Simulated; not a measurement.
Computed results, one entry a study.

**GeRh (Pnma): Migdal–Eliashberg transition temperature**

The structure is orthorhombic, space group Pnma (No. 62). Conventional cell: a = 5.631 Å, b = 3.327 Å, c = 6.362 Å, α = 90.00°, β = 90.00°, γ = 90.00°. Nearest to Ge lie 6 Rh at 2.46 to 2.55 Å. Nearest to Rh lie 6 Ge at 2.46 to 2.55 Å. Farther neighbours are not listed.

```
method                                 : DFT PBEsol, scalar-relativistic, plane waves, PAW; PAW set soft_1
program                                : unnamed code
settings of one run                    : cutoff 420 eV, 4×6×4 k-mesh, Methfessel-Paxton occupations, smearing width 0.2 eV, 12×16×8 scattering mesh, 2×2×1 q-mesh, PAW set soft 1
cost                                   : 6 runs, 22 min in all on 8 threads of Arm Neoverse V1, shared host (the runs of this entry)
notes                                  : The q mesh has one point along an axis, so branches along it are rough. The resistivity is not converged: the component that moves most changes by 10 % between the two finest meshes at 300 K. By the run’s own test λ is not converged in the fine mesh: it moves by 11 % between the two finest. The run’s transport test calls it not converged in the mesh; ρ(300 K) moves by 10 % in the component that moves most. These meshes are coarse. μ* is a typed number, phonons are harmonic, and spin fluctuations are left out; at μ* = 0.13 McMillan’s formula turns 1 % in λ into about 3.4 % in Tc.
meshes                                 : q 2×2×1, k 4×6×4, scattering 12×16×8
coupling constant λ                    : 0.626
log mean phonon energy ħω_log          : 11.3 meV
Allen–Dynes Tc at μ* = 0.1             : 3.51 K
Allen–Dynes Tc at μ* = 0.13            : 2.52 K
anisotropic Eliashberg Tc at μ* = 0.1  : 3.76 K
anisotropic Eliashberg Tc at μ* = 0.13 : 2.8 K
```

In the last run (PBEsol, q 2×2×1, k 4×6×4, scattering 12×16×8), with λ = 0.63 and ħω_log = 11.3 meV, Tc at μ* = 0.13 is 2.5 K by McMillan's formula, 2.5 K by Allen and Dynes's and 2.8 K by the anisotropic Eliashberg equations. Allen and Dynes's formula meets the measured 0.96 K at μ* near 0.19.

[Logs are printed without paths, hosts, clocks, repeated set-up lines and the standing remarks that a program may print on its own settings, such as how far it seeks lower states.]

[Hosts, paths, dates, database ids (printed as entryN), source tags and the programs' standing remarks are cut or masked in the printed files.]
